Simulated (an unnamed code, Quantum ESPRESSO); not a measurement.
# Bilayer H-MoS2: surface electronic structure, part 3 of 3

Wanted: the bands by layer, the work function or ionisation potential, and valence spectra of bilayer H-MoS2.

What experiments report for this system:
- Band energy, lower valence subband at Gamma, binding energy against Fermi level (approximate): 1.9 eV (ARPES; MBE-grown, nominal 1.4 ML, bilayer growth on graphene/Ir(111); 20 K; Mixed-thickness sample (1.4 ML total coverage); relative to the substrate-dependent Fermi level). “Narrow photoluminescence peak of epitaxial MoS2 on graphene/Ir(111)”, 2018, arxiv:1809.01886.
- Band energy, splitting of the two upper valence bands at Gamma (interlayer coupling of S pz): 720 meV (static ARPES, 80 eV photons; epitaxial bilayer on Ag(111); 70 K; Bilayer supported on metallic Ag(111), not freestanding). “Momentum-resolved linear dichroism in bilayer MoS2”, 2019, arxiv:1910.01848.
- Band energy, valence band maximum at Gamma relative to Fermi level, bilayer: -1.25 eV (ARPES; CVD bilayer flake transferred onto epitaxial graphene on SiC; 300 K; Referenced to the Fermi level, so depends on doping and band alignment with the graphene/SiC substrate). “Large area molybdenum disulphide- epitaxial graphene vertical Van der Waals heterostructures”, 2016, pmc:4894673.

The unnamed code and Quantum ESPRESSO 7.5; DFT, PBEsol, plane-wave PAW, default files, scalar-relativistic (the session's first sound run).

So far. Step 4 (Bands by layer): The largest force component on a free atom is 0.097 eV/Å. The relaxation held a dispersion term that this run leaves out, so the two needn't agree; the term doesn't enter the levels.

## 8. Quantum ESPRESSO: bands

The bands are solved at chosen points on the fixed potential, and their plane-wave coefficients give each state's share by layer.

Input file bands.in:

```
&control
  calculation = 'bands'
  prefix = 'pes'
  outdir = './tmp'
  pseudo_dir = './pp'
  verbosity = 'high'
/
&system
  ibrav = 0
  nat = 6
  ntyp = 2
  ecutwfc = 40.0
  ecutrho = 200.0
  occupations = 'smearing'
  nbnd = 34
  smearing = 'fd'
  degauss = 0.00147
/
&electrons
  conv_thr = 3.6e-08
  mixing_beta = 0.3
  electron_maxstep = 120
  mixing_mode = 'local-TF'
  diago_full_acc = .true.
/
ATOMIC_SPECIES
S 32.0600 s_pbesol_v1.4.uspp.F.UPF
Mo 95.9500 mo_pbesol_v1.uspp.F.UPF
CELL_PARAMETERS angstrom
 3.112862662 0.000000000 -0.000000000
 -1.556431331 2.695818144 0.000000000
 -0.000000000 0.000000000 24.292296000
ATOMIC_POSITIONS crystal
S 0.333333333 0.666666667 0.685088443
Mo 0.666666667 0.333333333 0.620703891
S 0.333333333 0.666666667 0.556332152
S 0.666666667 0.333333333 0.443667848
Mo 0.333333333 0.666666667 0.379296109
S 0.666666667 0.333333333 0.314911557
K_POINTS crystal
48
 0.33333333 0.33333333 0.00000000 1
 0.31666667 0.31666667 0.00000000 1
 0.30000000 0.30000000 0.00000000 1
 0.28333333 0.28333333 0.00000000 1
 0.26666667 0.26666667 0.00000000 1
 0.25000000 0.25000000 0.00000000 1
 ! [... 40 more points ...]
 0.36666667 0.26666667 0.00000000 1
 0.35000000 0.30000000 0.00000000 1
```

Run with:

```bash
$ OMP_NUM_THREADS=1 mpirun -n 4 pw.x -nk 4 -in bands.in > bands.out
```

A(k,E), total over k along the path and E. Zero: valence-band maximum.

Values in eV⁻¹, 12 rows by 16 columns, each cell a mean:
```
1.5 3.0 3.7 3.7 4.2 7.1 7.7 7.8 5.7 3.4 2.3 2.7 3.3 3.2 2.2 1.5
2.4 2.0 1.9 2.4 2.6 0.8 0.4 0.5 1.5 2.7 2.9 2.0 1.2 1.3 2.0 2.4
0.3 0.2 0.4 0.7 0.2 0.2 0.3 0.2 0.2 0.2 0.2 0.1 0.1 0.1 0.2 0.3
0.8 0.2 0.1 0.2 0.3 1.1 1.1 1.2 0.7 0.2 0.1 0.1 0.2 0.2 0.3 0.9
1.5 2.1 1.8 1.7 2.8 1.8 1.3 1.5 2.2 1.6 0.5 1.4 2.6 2.2 2.0 1.5
0.2 0.9 2.5 3.1 1.8 2.6 4.8 3.8 2.2 3.5 4.9 3.4 2.2 1.6 0.4 0.2
2.2 1.7 1.5 2.3 3.4 4.1 2.0 3.0 4.4 3.3 1.8 2.1 2.2 3.0 2.7 2.2
2.3 2.8 2.5 1.9 2.9 4.0 4.5 4.4 2.8 1.7 2.2 2.1 1.9 1.7 2.7 2.4
3.3 3.8 3.2 4.2 2.9 0.5 0.2 0.3 1.8 3.4 2.3 1.6 1.7 2.0 2.5 3.1
2.4 0.7 2.3 1.5 0.6 0.2 0.1 0.1 0.3 1.2 2.4 2.3 1.7 1.5 1.4 2.5
3.0 4.0 2.4 1.7 1.4 1.1 1.1 1.1 1.3 1.7 2.0 2.0 2.1 2.7 3.8 3.0
0.7 0.3 0.2 0.2 0.5 1.1 1.1 1.1 0.9 0.3 0.4 1.5 2.0 1.7 0.7 0.7
```
Columns: k along the path (Å⁻¹) from 0 to 3.18; rows upwards: E (eV) from -7.20 to 2.63.

Peaks of A(k,E) at the labelled points: for each region the eleven nearest the zero at most, each over 6 % of that point's highest, and the highest may be left out; weight and spread sum the levels within three half widths or 0.3 eV, so near peaks share levels. Peaks of the spectral function, the first 40 of 73 rows:

| point | weight on | E (eV) | A (1/eV) | weight near the peak | rms spread of levels (eV) |
| --- | --- | --- | --- | --- | --- |
| K | total | -4.82 | 4.218 | 2 | 0.114 |
| K | total | -4.36 | 6.768 | 2 | 0 |
| K | total | -3.66 | 6.644 | 2 | 0 |
| K | total | -2.78 | 6.521 | 2 | 0 |
| K | total | -0.7 | 4.278 | 2 | 0.076 |
| K | total | -0.6 | 4.275 | 2 | 0.076 |
| K | total | 1.28 | 6.509 | 2 | 0 |
| K | total | 1.94 | 3.429 | 1 | 0 |
| K | top | -4.82 | 1.257 | 0.616 | 0.114 |
| K | top | -4.36 | 2.251 | 0.669 | 0 |
| K | top | -3.66 | 2.227 | 0.673 | 0 |
| K | top | -2.78 | 1.772 | 0.54 | 0 |
| K | top | -0.7 | 1.777 | 0.838 | 0.076 |
| K | top | -0.6 | 1.795 | 0.838 | 0.076 |
| K | top | 1.28 | 2.674 | 0.825 | 0 |
| K | top | 1.94 | 1.096 | 0.314 | 0 |
| K | middle | -4.82 | 1.705 | 0.767 | 0.114 |
| K | middle | -4.36 | 2.267 | 0.662 | 0 |
| K | middle | -3.66 | 2.19 | 0.654 | 0 |
| K | middle | -2.78 | 2.977 | 0.919 | 0 |
| K | middle | -0.7 | 0.723 | 0.324 | 0.076 |
| K | middle | -0.6 | 0.685 | 0.324 | 0.076 |
| K | middle | 1.28 | 1.162 | 0.351 | 0 |
| K | middle | 1.94 | 1.238 | 0.373 | 0 |
| Γ | total | -6.96 | 3.257 | 1 | 0 |
| Γ | total | -6.18 | 3.267 | 1 | 0 |
| Γ | total | -3.24 | 15.69 | 5 | 0.015 |
| Γ | total | -2.04 | 13.29 | 5 | 0.061 |
| Γ | total | -1 | 3.415 | 1 | 0 |
| Γ | total | 0 | 3.311 | 1 | 0 |
| Γ | total | 2.3 | 13.9 | 6 | 0.098 |
| Γ | total | 2.5 | 10.87 | 8 | 0.15 |
| Γ | top | -6.96 | 1.102 | 0.337 | 0 |
| Γ | top | -6.18 | 1.334 | 0.41 | 0 |
| Γ | top | -3.24 | 6.026 | 1.917 | 0.014 |
| Γ | top | -2.04 | 4.76 | 1.81 | 0.062 |
| Γ | top | -1 | 1.352 | 0.4 | 0 |
| Γ | top | 0 | 0.747 | 0.22 | 0 |
| Γ | top | 2.32 | 4.196 | 1.946 | 0.1 |
| Γ | top | 2.5 | 3.832 | 2.526 | 0.143 |

Levels are drawn here with a half width of 0.1 eV, so heights of A(k,E) don't compare between steps with other widths.

## 9. Cross-check between programs

Same cell, functional and SCF mesh; potentials, basis and cutoffs are each program's own. Levels count from each run's own zero.

| quantity | unnamed code | QE |
| --- | --- | --- |
| ionisation potential, upper face (eV) | 5.30 | 5.31 |
| level at K (eV) | -0.73 | -0.73 |
| level at K (eV) | -0.58 | -0.58 |
| level at K (eV) | 1.27 | 1.28 |
| level at K (eV) | 1.93 | 1.93 |
| level at Γ (eV) | -2.04 | -2.04 |
| level at Γ (eV) | -1.92 | -1.91 |
| level at Γ (eV) | -1.01 | -1.01 |
| level at Γ (eV) | 0.00 | 0.00 |
| level at M (eV) | -1.58 | -1.57 |
| level at M (eV) | -1.39 | -1.39 |
| level at M (eV) | -1.39 | -1.39 |
| level at M (eV) | -1.30 | -1.29 |

## 10. Outcome

- ionisation potential: 5.30 eV
- electron affinity (Kohn–Sham): 4.28 eV

The valence top of bilayer H-MoS2 lies 5.30 eV below the vacuum and the lowest empty level 4.28 eV. The gap on the path is indirect, from Γ to a point between K and Γ. The scalar-relativistic gap is 0.18 eV wider than in the crystal as given, the usual direction, since the bands that disperse along the stacking narrow in few sheets; relaxation of the sheet may add to it. At 21.2 eV the valence spectrum has its highest listed peaks within 10.8 eV at 1.4 eV (Mo 4d), 2.6 eV (S 3p), 3.8 eV (Mo 4d), 4.4 eV (Mo 4d) and 5.9 eV (Mo 4d). At 1486.7 eV the valence spectrum has its highest listed peaks within 13 eV at 1.4 eV (Mo 4d), 2.6 eV (Mo 4d), 3.8 eV (Mo 4d), 4.5 eV (Mo 4d) and 12.8 eV (S 3s). The shell named is the one with most of the intensity, cross sections included, not always the one with most states there. In the main run, from 1486.7 eV towards hard X-rays the S 3s share grows by 38 points, as its cross section falls more slowly with photon energy than those of the shells it gains on. The plane-wave programs agree on the ionisation potential, upper face to 0.01 eV. Over the 12 levels in this table, those of QE differ from the unnamed code's by 0.002 eV on average and 0.004 eV at most, matching each to the nearest level within 0.3 eV. No difference from the measured values is worked out, since they weren't matched one to one with these outputs. The affinity uses the Kohn–Sham gap, which is too small, so the true affinity is lower and the true ionisation potential usually higher.

[Logs are printed without paths, hosts, clocks, repeated set-up lines and the standing remarks that a program may print on its own settings, such as how far it seeks lower states.]

[Hosts, paths, dates, database ids (printed as entryN), source tags and the programs' standing remarks are cut or masked in the printed files.]

[Maps of the electrostatic potential energy from the unnamed code leave out the sawtooth potential of an applied field or a dipole correction, so their vacuum need not be flat; work functions include it.]
